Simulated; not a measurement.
# CeAg (Pm-3m): phonons and vibrational spectra, part 2 of 2

Aim: the phonons of CeAg (Pm-3m) at a cell relaxed beforehand at this level. After the zone centre comes a 4×4×4 q mesh on a 12×12×12 k mesh.

DFT PBEsol, scalar-relativistic, plane waves, PAW.

So far. Step 2 (Zone-centre response): Before it was imposed, the acoustic sum rule was missed by 1.0e-4 eV/Å². Small misses are needed for a sound result but don't prove that mesh and cutoff are converged. The lowest optical mode is real, 110 cm⁻¹.

In doubt: a part-filled 4f shell, where there is one, can sit in one of many states, so energies may not be the lowest and differences between runs may mislead; derivatives with an open 4f shell can jump between states, which bears on forces and vibrations.

## Step 3: Phonons on a q mesh

Stability and thermal properties need the whole zone. Linear response on a 4×4×4 q mesh gives force constants as far as a supercell of that size would.

File input.yaml:

```yaml
crystal:
  lattice:
    - [3.6533761017, 0.0, 0.0]
    - [0.0, 3.6533761017, 0.0]
    - [0.0, 0.0, 3.6533761017]
  atoms:
    - { symbol: Ce, position: [0.5, 0.5, 0.5], spin: 0.93 }
    - { symbol: Ag, position: [0.0, 0.0, 0.0] }
kpoints:
  mp_grid: { grid: [12, 12, 12] }
hamiltonian:
  xc: pbesol
scf:
  occupations: { method: gaussian, width: 0.15 }
output:
  eigenvalues: true
  populations: true
magnetization:
  spin_polarized: true
phonons:
  method: dfpt
  qmesh: [4, 4, 4]
  temperatures: { t_max: 1000, t_step: 50 }
  qpath:
    path:
      - [[0.0, 0.0, 0.0], [0.0, 0.5, 0.0], [0.5, 0.5, 0.0], [0.0, 0.0, 0.0], [0.5, 0.5, 0.5], [0.0, 0.5, 0.0]]
      - [[0.5, 0.5, 0.5], [0.5, 0.5, 0.0]]
    npoints: 10
```

Launch:

```console
$ dft run input.yaml --threads 8 --pin off --max-ram 14336MiB --backend cpu --events-out ev --progress --plain --runs-dir out
```

Numbers of over 12 decimals in the logs are rounded to 6 here.

Log:

```text
[...]
Crystal: 2 atoms, lattice volume = 48.762 Å³
Basis set: ecut = 420 eV, 949 PW (Γ), exchange–correlation on 50×50×50 points (8 copies of the dense FFT grid, shifted against one another)
Bands: 26, of which v1, the nominal top of the filled ones, is band 16 counted from 1 (15 counted from 0)
Symmetry: 48 space group operations
[...]
k-points: 84 of 1728
[...]
Starting moments: Σ|m| = 0.93 μB on 1 of 2 sites
[...]
SCF 1 converged in 13 iterations: F = -14007.059772 eV  dr2 = 1.06e-8
[...]
SCF iter   5: F=-14007.059772 eV  HF=-14007.059772 eV  |F-HF|=5.46e-12  |Δ(HF+E_count)|=  5.46e-12  Δρ=1.01e-7 (↑1.01e-7 ↓1.32e-8)  dr2=5.89e-12  dr2_m=9.60e-13  M=1.012 μB ∫|m|=1.016 μB  ethr=1.00e-12  ⟨swp⟩=4.4  Hψ=17186  notcnv=0
SCF 2 converged in 5 iterations: F = -14007.059772 eV  dr2 = 5.89e-12
[...]
SCF iter   4: F=-14007.059772 eV  HF=-14007.059772 eV  |F-HF|=0.00e0  |Δ(HF+E_count)|=    0.00e0  Δρ=3.21e-8 (↑3.21e-8 ↓1.00e-8)  dr2=8.69e-13  dr2_m=6.21e-14  M=1.012 μB ∫|m|=1.016 μB  ethr=1.00e-12  ⟨swp⟩=2.2  Hψ=10407  notcnv=0
SCF 3 converged in 4 iterations: F = -14007.059772 eV  dr2 = 8.69e-13
phonons: the bands overlap, so this run is a metal and interpolates without the dipole-dipole term. If the crystal is really an insulator or semiconductor, its LO-TO splitting is missing
NSCF: frozen V_eff on 84 k-points
[...]
DFPT response loops at q = (0, 0, 0) (fractional): preconditioner auto → Kerker (q_TF=auto, 2.530 Å⁻¹) (partly filled bands, converged f_vac=0.004); β = 1.00, the filter's whole step (`scf.mixing.beta` (0.30) is not read by the response loops under this deck's `scf.mixing.preconditioner`; to damp them name `kerker` or `kerker_dos`, under which they read `scf.mixing.beta`, and type it under 1.00, their step now; both keys bind the ground state too); Broyden in place of MSR1
[...]
SCF converged after 5 iterations
Magnetization: 1.0125 μB (16.0062 up, 14.9938 down)
Absolute magnetization: 1.0185 μB (∫|ρ↑−ρ↓|, with the PAW one-centre terms)
[...]
Per-site moments (μB) at R_I (Å): [(0.844463, 1.305116), (0.015633, 1.305116)]
Free energy (F): -14007.059772 eV
[...]
Internal energy: -14006.970206 eV  (E = F + TS)
E sigma→0 (E₀):  -14007.014989 eV
Entropy (-TS):   -0.089566 eV (-44.783 meV/atom)
Fermi energy:    14.934098 eV
[...]
--- Band table (eV; the first three rows and the last of 168) ---
  k-point 0 ↑: bands = [... 12 lower, 10.1317, 10.1317, 15.0233, 15.0233, 15.1090, 15.1090, 15.1090, 15.1105, ... 6 higher]
  k-point 1 ↑: bands = [... 12 lower, 10.1291, 10.1354, 14.9863, 15.0090, 15.1162, 15.1162, 15.1197, 15.1199, ... 6 higher]
  k-point 2 ↑: bands = [... 12 lower, 10.1230, 10.1456, 14.8990, 14.9867, 15.1297, 15.1384, 15.1384, 15.1458, ... 6 higher]
  k-point 83 ↓: bands = [... 12 lower, 10.6113, 13.1370, 13.1370, 13.1370, 14.6502, 15.6657, 15.6657, 15.6657, ... 6 higher]
--- Phonons (Γ-DFPT): 2 representative perturbations + reference (Σ response iterations 6) ---
  ASR residual: 1.186e-4 → 0.000e0 eV/Å²; symmetrization residual: 1.232e-5 eV/Å²
  ASR residual per site (eV/Å²): 6.99e-5 1.19e-4
  Γ frequencies (cm⁻¹): 0.00 0.00 0.00 110.19 110.19 110.19
--- Phonons (arbitrary-q DFPT): 10 irreducible q on the 4×4×4 mesh ---
  q = [0.0000, 0.0000, 0.0000] (star 1, of the zone-centre solve; hermiticity 9.06e-6, symmetrization 1.02e-11): -0.00 -0.00 0.00 110.19 110.19 110.19
  q = [0.0000, 0.0000, 0.2500] (star 6, 4 solved perturbations in 1848 linear systems a pass and spin channel, the states on 588 of 1728 k-point pairs; hermiticity 7.78e-6, symmetrization 2.80e-12): 39.15 39.15 53.07 98.60 103.09 103.09
[...]
q = [0.0000, 0.2500, -0.5000] (star 12, 6 solved perturbations on 588 of 1728 k-point pairs; hermiticity 1.22e-5, symmetrization 1.78e-13): -33.37 33.50 67.63 84.31 105.62 112.47
[...]
sum rule: each row above includes the acoustic sum rule's correction from the zone centre's row sums; it moved no ω² by more than (0.55 cm⁻¹)²
  mesh force constants: q→R imaginary residual 4.91e-18; ASR residual 1.186e-4 → 0.000e0 eV/Å²; symmetrization residual 1.332e-15 eV/Å²
  interpolated dispersion: 62 rows × 6 modes
  density of states and harmonic sums: on the 20×20×20 q-mesh, interpolated from the force constants of a 4×4×4 supercell (no non-analytic term)
  largest difference from the sums on the solved wave vectors: F 1.32e-2 eV, S 1.94e-5 and C_V 6.20e-6 eV/K
  zero-point energy: 0.025217 eV/cell   skipped modes (ω ≤ 0): 207, of them read as no rigid motion or as one in doubt: 204 (7.748e-1 modes/cell left out, lowest -51.10 cm⁻¹)   left out of the sums: 1.29e-1 of the cell's modes: C_V's classical limit lies that fraction below 3 k_B per atom; for a crystal, a wire or a layer, F and S can be off by more, and a phonons.interpolated_qmesh denser along its periods is the remedy for the sampling
--- Löwdin populations: 2 sites ---
  site symbol       q [e]    m [muB]
     0     Ce     12.3417     1.0080
     1     Ag     18.5362    -0.0053
  spilling = 0.003937 (of n_electrons = 31.000000)
```

Run time: 9.2 min. Hardware: 8 threads of Arm Neoverse V2, shared host; peak memory 5.6 GiB; 70 min of CPU time.

This step gave:

```yaml
sum_rule_residual_before_enforcement: 1.19e-4 eV/Å²
lowest_frequency_on_the_path: -51.10 cm⁻¹
highest_frequency_on_the_path_or_at_a_solved_wavevector: 117.2 cm⁻¹
lowest_mode_on_the_q_mesh_acoustic_modes_at_gamma_apart: -51.1 cm⁻¹
```

Frequencies (cm⁻¹) solved at each irreducible wavevector; negative means imaginary. Frequencies by wavevector, by row:

| q in reciprocal lattice units | star | mode 1 | mode 2 | mode 3 | mode 4 | mode 5 | mode 6 |
| --- | --- | --- | --- | --- | --- | --- | --- |
| 0 0 0 | 1 | 0 | 0 | 0 | 110.2 | 110.2 | 110.2 |
| 0 0 0.25 | 6 | 39.1 | 39.1 | 53.1 | 98.6 | 103.1 | 103.1 |
| 0 0 -0.5 | 3 | 70.1 | 70.1 | 75.4 | 84.6 | 84.6 | 93.4 |
| 0 0.25 0.25 | 12 | -29.3 | 52.1 | 65.2 | 88.4 | 96.6 | 112.2 |
| 0 0.25 -0.5 | 12 | -33.4 | 33.5 | 67.6 | 84.3 | 105.6 | 112.5 |
| 0 -0.5 -0.5 | 3 | -51.1 | -51.1 | 66.6 | 83.4 | 117.2 | 117.2 |
| 0.25 0.25 0.25 | 8 | 29.8 | 29.8 | 40.8 | 100 | 103.5 | 103.5 |
| 0.25 0.25 -0.5 | 12 | -25.2 | 34.3 | 66.8 | 82.4 | 103.2 | 110.9 |
| 0.25 -0.5 -0.5 | 6 | 14.6 | 14.6 | 61.1 | 82.2 | 109.3 | 109.3 |
| -0.5 -0.5 -0.5 | 1 | 74 | 74 | 74 | 89.3 | 89.3 | 89.3 |

Interpolated from a 4×4×4 q mesh. The phonon branches at the labelled points (cm⁻¹):

| point | branch 1 | branch 2 | branch 3 | branch 4 | branch 5 | branch 6 |
| --- | --- | --- | --- | --- | --- | --- |
| Γ | 0 | 0 | 0 | 110 | 110 | 110 |
| halfway | 39 | 39 | 53 | 99 | 103 | 103 |
| X | 70 | 70 | 75 | 85 | 85 | 93 |
| halfway | -33 | 34 | 68 | 84 | 106 | 112 |
| M | -51 | -51 | 67 | 83 | 117 | 117 |
| halfway | -29 | 52 | 65 | 88 | 97 | 112 |
| Γ | 0 | 0 | 0 | 110 | 110 | 110 |
| halfway | 30 | 30 | 41 | 100 | 104 | 104 |
| R | 74 | 74 | 74 | 89 | 89 | 89 |
| halfway | -25 | 34 | 67 | 82 | 103 | 111 |
| X | 70 | 70 | 75 | 85 | 85 | 93 |
| jump to R | 74 | 74 | 74 | 89 | 89 | 89 |
| halfway | 14 | 14 | 61 | 82 | 109 | 109 |
| M | -51 | -51 | 67 | 83 | 117 | 117 |

The phonon branches as a text plot (rows in cm⁻¹):

```
    114 |           ************                    **        ***
    107 |***      ***     *    *************      *** **    **
    100 |   **   * *       ****     *   *****    *** ** *  *
     93 |    **** *        **  *       *    *****      * **
     86 |      ************  **      **         *   *******  ****
     79 |       **                               ***    ** **
     72 |     ******          *      **      **** **   *****
     65 |    * * ** *******  *         *    **  *   ****    *  **
     58 |     *            **  *                 *      *    **
     51 |   *      *         *      *      *     *    *    *
     44 |    *             ** *         *   *     *  *
     37 |   *                  **        **        **  *    *
     30 |  *      *                     *         *
     23 | **                    ** *   * ***
     16 | *                          **               *      *
      9 |*                *      * **
      1 |                         *
     -6 |                        *
    -13 |          **           *                  *
    -20 |                     **
    -27 |                    *                      **
    -34 |            *     **
    -41 |           * *  **                                   *
    -48 |            *****                                     **
         Γ      X      M          Γ            R        X|R     M
```

The phonon density of states has structure finer than the step of the table below, so its rows give means over 10 cm⁻¹, whole bins alone (the curve runs from -51 to 117 cm⁻¹). Peaks (cm⁻¹: height): 65.0: 0.0870, 85.0: 0.134, 109.0: 0.175.

Tetrahedra on a 20×20×20 mesh, mean over bins of 2 cm-1. Interpolated from a 4×4×4 q mesh. Phonon density of states against wavenumber; means over each step:

| wavenumber (cm⁻¹) | phonon density of states (1/cm⁻¹/cell) |
| --- | --- |
| -40 | 0.0154 |
| -30 | 0.0194 |
| -20 | 0.0187 |
| -10 | 0.0125 |
| 0 | 0.0123 |
| 10 | 0.0121 |
| 20 | 0.0164 |
| 30 | 0.0259 |
| 40 | 0.0291 |
| 50 | 0.0318 |
| 60 | 0.0601 |
| 70 | 0.0376 |
| 80 | 0.0364 |
| 90 | 0.0687 |
| 100 | 0.0749 |
| 110 | 0.116 |

The partial phonon density of states has structure finer than the step of the table below, so its rows give means over 10 cm⁻¹, whole bins alone (the curve runs from -60.6 to 131 cm⁻¹). Peaks (cm⁻¹: height): Ag -14.9: 0.0136, 32.0: 0.0207, 84.9: 0.0833, 108.9: 0.0698; Ce -14.9: 0.0144, 32.0: 0.0216, 64.4: 0.0622, 108.9: 0.0700.

Phonopy on the run's constants, 15x15x15 mesh, Gaussian sigma 2.0 cm-1. Interpolated from a 4×4×4 q mesh. Partial phonon density of states against wavenumber; means over each step; values in 1/cm⁻¹/cell:

| wavenumber (cm⁻¹) | Ag | Ce |
| --- | --- | --- |
| -50 | 0.00308 | 0.00263 |
| -40 | 0.00856 | 0.00776 |
| -30 | 0.00976 | 0.00944 |
| -20 | 0.0113 | 0.0117 |
| -10 | 0.00735 | 0.00817 |
| 0 | 7.7e-4 | 8.9e-4 |
| 10 | 0.00456 | 0.00528 |
| 20 | 0.00861 | 0.00927 |
| 30 | 0.0151 | 0.0156 |
| 40 | 0.0114 | 0.0136 |
| 50 | 0.0142 | 0.0195 |
| 60 | 0.0140 | 0.0444 |
| 70 | 0.00798 | 0.0300 |
| 80 | 0.0330 | 0.00685 |
| 90 | 0.0487 | 0.0175 |
| 100 | 0.0409 | 0.0344 |
| 110 | 0.0553 | 0.0568 |
| 120 | 0.00508 | 0.00598 |

Second derivatives of the energy by pair, one row for each kind of neighbour of each atom listed. Each entry sums the pair over the periodic images of the supercell that the q mesh stands for, and in a polar crystal it holds the long-range dipole part too. Force constants by pair, by row:

| atom | neighbour | distance (Å) | third of the trace (eV/Å²) | along the pair's line (eV/Å²) |
| --- | --- | --- | --- | --- |
| Ce1 | itself | 0 | 2.865 | – |
| Ce1 | Ag | 3.164 | -0.3181 | -1.246 |
| Ce1 | Ce | 3.653 | -0.0425 | -0.3187 |
| Ce1 | Ce | 5.167 | 0.012 | -0.0058 |
| Ce1 | Ag | 6.058 | -0.008 | -0.0316 |
| Ce1 | Ce | 6.328 | -0.0323 | -0.0241 |
| Ce1 | Ce | 7.307 | 0.0848 | 0.2859 |
| Ag2 | itself | 0 | 2.495 | – |
| Ag2 | Ce | 3.164 | -0.3181 | -1.246 |
| Ag2 | Ag | 3.653 | 0.0608 | 0.1876 |
| Ag2 | Ag | 5.167 | 0.0029 | 1.00e-4 |
| Ag2 | Ce | 6.058 | -0.008 | -0.0316 |
| Ag2 | Ag | 6.328 | -0.0137 | -0.0378 |
| Ag2 | Ag | 7.307 | -0.0296 | -0.0646 |

Symmetry leaves 10 wavevectors to solve. The lowest mode among them, the acoustic zeros apart, lies at q = (0, -0.5, -0.5) and is imaginary, 51.1i cm⁻¹, so the energy falls along it.

## Step 4: Results

| Item | Value |
| --- | --- |
| space group (within 0.01 Å) | Pm-3m |
| volume per atom | 24.4 Å³ |
| electronic character | no gap on this mesh |
| highest optical mode at the zone centre (no LO-TO term) | 110 cm⁻¹ |
| lowest optical zone-centre mode | 110 cm⁻¹ |
| lowest mode on the q mesh (acoustic modes at Γ apart) | -51.1 cm⁻¹ |
| highest frequency on the path or at a solved wavevector | 117 cm⁻¹ |
| imaginary modes on the 4×4×4 q mesh | yes |
| net magnetic moment of the cell as run | 1.01 μB |

Modes are clearly imaginary (beyond 10i cm⁻¹) at 4 of the 10 irreducible wavevectors, most at q = (0, -0.5, -0.5) (51.1i cm⁻¹), so this structure is not a minimum of the energy. The optical modes at Γ form one degenerate level at 110 cm⁻¹. The ferromagnetic order comes from parallel starting moments and need not be the ground state. With no gap, or one that is small against the smearing, the frequencies hang on the k mesh and the smearing, most of all near Kohn anomalies. The 4f shell is treated without a U, so valence and screening may be off. Spin-orbit coupling is left out, which can matter for the heavy elements here. These are harmonic frequencies at zero temperature: anharmonic shifts, linewidths and thermal expansion are left out.

[Logs are printed without paths, hosts, clocks, repeated set-up lines and the standing remarks that a program may print on its own settings, such as how far it seeks lower states.]

[Hosts, paths, dates, database ids (printed as entryN), source tags and the programs' standing remarks are cut or masked in the printed files.]
